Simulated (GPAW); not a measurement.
# MgTe: second-harmonic generation and kin

Wanted: χ(2) of MgTe below and across the gap.

Method: DFT, PBE, plane-wave PAW (GPAW data sets), scalar-relativistic, independent-particle second-harmonic generation, in GPAW 26.7.0.

Most raw output is cut from this account.

**1. The structure**

Symmetry: P6_3mc, No. 186, hexagonal system. Conventional cell: a = 4.520 Å, b = 4.520 Å, c = 7.330 Å, α = 90.00°, β = 90.00°, γ = 120.00°. Nearest to Te lie 4 Mg at 2.74 to 2.82 Å. Mg has 4 Te at 2.74 to 2.82 Å nearest. Farther neighbours and most contacts between anions are not listed.

Coordinates:

```cif
data_structure
_symmetry_space_group_name_H-M 'P6_3mc'
_symmetry_Int_Tables_number 186
_cell_length_a 4.5200
_cell_length_b 4.5200
_cell_length_c 7.3300
_cell_angle_alpha 90.000
_cell_angle_beta 90.000
_cell_angle_gamma 120.000
_cell_volume 129.69
loop_
_atom_site_label
_atom_site_type_symbol
_atom_site_symmetry_multiplicity
_atom_site_Wyckoff_symbol
_atom_site_fract_x
_atom_site_fract_y
_atom_site_fract_z
_atom_site_occupancy
Te1 Te 2 b 0.66667 0.33333 0.88500 1
Mg1 Mg 2 b 0.66667 0.33333 0.50000 1
```

**2. Ground state**

First the ground state: is it a metal or has it a gap?

This step: DFT, PBE, plane-wave PAW (GPAW data sets), scalar-relativistic, ground state (GPAW 26.7.0).

Contents of gs.py:

```python
from ase import Atoms
from ase.dft.bandgap import bandgap
from gpaw import GPAW, PW, FermiDirac

atoms = Atoms(['Te', 'Te', 'Mg', 'Mg'],
              cell=[[4.519999999997, 0.000000000000, 0.000000000000],
                    [-2.259999999998, 3.914434825103, 0.000000000000],
                    [0.000000000000, 0.000000000000, 7.330000000000]],
              scaled_positions=[[0.666666666667, 0.333333333333, 0.885000000000],
                                [0.333333333333, 0.666666666667, 0.385000000000],
                                [0.666666666667, 0.333333333333, 0.500000000000],
                                [0.333333333333, 0.666666666667, 0.000000000000]],
              pbc=[True, True, True])
atoms.calc = GPAW(mode=PW(500), xc='PBE', kpts={'size': (6, 6, 3), 'gamma': True},
                  occupations=FermiDirac(0.05), maxiter=150, txt='gs.txt')
print('energy (eV)', atoms.get_potential_energy())
print('Fermi level (eV)', atoms.calc.get_fermi_level())
print('valence electrons', atoms.calc.get_number_of_electrons())
print('gap (eV)', bandgap(atoms.calc, output=None)[0])
print('direct gap (eV)', bandgap(atoms.calc, direct=True, output=None)[0])
atoms.calc.write('gs.gpw')
```

Started as:

```console
> OMP_NUM_THREADS=1 python gs.py
```

It took 22 s on 1 thread of Arm Neoverse V1, shared host; peak memory 0.19 GiB.

Numbers from this step:

- energy: -13.09 eV
- Fermi energy: 3.483 eV
- gap on the k-mesh: 2.573 eV
- direct gap on the mesh: 2.573 eV
- electrons: 32

There is a gap, 2.57 eV on this mesh (points off the mesh can give less).

**3. Momentum matrix elements**

Second-order sums need momentum matrix elements between all pairs of bands on a mesh that isn't folded by the point group.

This step: DFT, PBE, plane-wave PAW (GPAW data sets), scalar-relativistic, bands at fixed density, momentum matrix elements (GPAW 26.7.0).

Contents of nlo.py:

```python
from ase.dft.bandgap import bandgap
from gpaw import GPAW, FermiDirac
from gpaw.nlopt.matrixel import make_nlodata

calc = GPAW('gs.gpw').fixed_density(kpts={'size': (8, 8, 4), 'gamma': False}, nbands=42, convergence={'bands': 36},
                                    occupations=FermiDirac(0.001), symmetry={'point_group': False, 'time_reversal': True}, txt='nlo.txt')
print('gap (eV)', bandgap(calc, output=None)[0])
print('direct gap (eV)', bandgap(calc, direct=True, output=None)[0])
print('top band over the Fermi level (eV)', min(calc.get_eigenvalues(kpt=k)[35] for k in range(len(calc.get_ibz_k_points()))) - calc.get_fermi_level())
calc.write('nlo.gpw', mode='all')
make_nlodata('nlo.gpw', ni=4, nf=36).write('mml.npz')
```

Started as:

```console
> OMP_NUM_THREADS=1 python nlo.py
```

Run time: 9.9 min. Hardware: 1 thread; peak memory 0.57 GiB.

Read-outs, printed or worked out from the files:

| Quantity | Value |
| --- | --- |
| direct gap on the mesh | 3.126 eV |

**4. Second-harmonic generation**

χ(2) couples two photons to one and vanishes in a crystal with a centre of inversion.

This step: DFT, PBE, plane-wave PAW (GPAW data sets), scalar-relativistic, independent-particle second-harmonic generation (GPAW 26.7.0).

Contents of shg.py:

```python
import numpy as np
from gpaw.mpi import world
from gpaw.nlopt.basic import NLOData
from gpaw.nlopt.shg import get_shg

nlodata = NLOData.load('mml.npz', comm=world)
w = np.linspace(0.05, 6, 121)
for pol in ['xxz', 'zxx', 'zzz']:
    x = get_shg(nlodata, freqs=w, eta=0.05, pol=pol, eshift=0, gauge='lg', out_name=f'shg_{pol}.npy')
    np.savetxt(f'shg_{pol}.txt', np.c_[w, x[1].real * 1e12, x[1].imag * 1e12], fmt='%.5g', header='eV, Re and Im chi(2) in pm/V')
```

Started as:

```console
> OMP_NUM_THREADS=1 python shg.py
```

Wall time 74 s (1 thread); peak memory 0.1 GiB.

This step gave:

* largest chi(2) component at low energy: 24.18 pm/V
* largest chi(2) at a resonance: 367.1 pm/V

|χ(2)(−2ω;ω,ω)| against pump photon energy:

```tsv
pump photon energy (eV)	xxz (pm/V)	zxx (pm/V)	zzz (pm/V)
0.2	12.2	13.1	24.5
0.4	12.6	13.6	25.6
0.6	13.5	14.6	27.5
0.8	14.9	16.1	30.7
1.0	17.2	18.6	35.9
1.2	20.8	22.6	44.6
1.4	27.6	30.2	62.3
1.6	32.9	43.9	78.7
1.8	42.6	47.1	130
2.0	81.4	82.4	223
2.2	147	134	128
2.4	181	135	131
2.6	86.4	131	158
2.8	171	113	317
3.0	149	194	253
3.2	90.2	103	192
3.4	162	81.9	328
3.6	64.3	75.0	169
3.8	50.1	80.7	126
4.0	65.0	28.7	100
4.2	62.9	88.6	58.1
4.4	35.3	19.4	27.2
4.6	33.2	39.1	70.9
4.8	26.0	39.3	37.7
5.0	33.3	31.3	29.4
5.2	42.7	8.67	26.6
5.4	22.0	20.5	104
5.6	11.3	34.6	69.5
5.8	12.7	28.0	38.6
6.0	3.90	17.9	10.2
```

**5. Shift current**

The shift current is the intrinsic part of the bulk photovoltaic effect.

This step: DFT, PBE, plane-wave PAW (GPAW data sets), scalar-relativistic, independent-particle shift current (GPAW 26.7.0).

Contents of shift.py:

```python
import numpy as np
from gpaw.mpi import world
from gpaw.nlopt.basic import NLOData
from gpaw.nlopt.shift import get_shift

nlodata = NLOData.load('mml.npz', comm=world)
w = np.linspace(0.0, 8, 121)
for pol in ['xxz', 'zxx', 'zzz']:
    x = get_shift(nlodata, freqs=w, eta=0.2, pol=pol, eshift=0, Etol=0.01, out_name=f'shift_{pol}.npy')
    np.savetxt(f'shift_{pol}.txt', np.c_[w, x[1].real * 1e6], fmt='%.5g', header='eV, sigma in uA/V^2')
```

Started as:

```console
> OMP_NUM_THREADS=1 python shift.py
```

Wall time 2.3 s (1 thread); peak memory 0.1 GiB.

Numbers from this step:

- largest shift conductivity in size: 55.16 uA/V²

Shift-current conductivity against photon energy; values in uA/V²:

```tsv
photon energy (eV)	xxz	zxx	zzz
0.0	0	0	0
0.5	0.0515	0.0345	-0.127
1.0	0.110	0.0729	-0.271
1.5	0.184	0.120	-0.461
2.0	0.291	0.188	-0.751
2.5	0.473	0.308	-1.30
3.0	0.921	0.784	-3.12
3.5	2.13	1.06	-7.40
4.0	4.97	-0.762	-26.7
4.5	16.0	4.49	-25.8
5.0	21.1	22.3	-36.0
5.5	23.7	14.8	-51.4
6.0	10.2	13.2	-37.2
6.5	12.9	11.8	-28.5
7.0	3.17	14.0	-22.7
7.5	7.17	7.35	-6.03
8.0	6.89	3.49	-3.31
```

**6. Results**

```yaml
largest_chi_2_component_at_low_energy_second_harmonic_generation_zzz: 24.2 pm/V
largest_shift_conductivity_in_size_shift_current: 55.2 uA/V²
```

**Reading.** The largest component at low energy is 24.2 pm/V; the highest resonance of the components run reaches 367 pm/V on the program's fine grid, a height that hangs on mesh and broadening. Heights and fine structure depend on the k-mesh and the broadening typed. These are independent-particle sums without local fields or excitons, and a gap that is too small makes χ(2) too large. Spin-orbit coupling is left out although heavy atoms are present. Second-order sums converge slowly in k, and this mesh is coarse, so single components can be off by a large factor.

[Machine, clock and banner lines and Python warnings are left out of the logs.]

[Logs are printed without paths, hosts, clocks, repeated set-up lines and the standing remarks that a program may print on its own settings, such as how far it seeks lower states.]

[Hosts, paths, dates, database ids (printed as entryN), source tags and the programs' standing remarks are cut or masked in the printed files.]
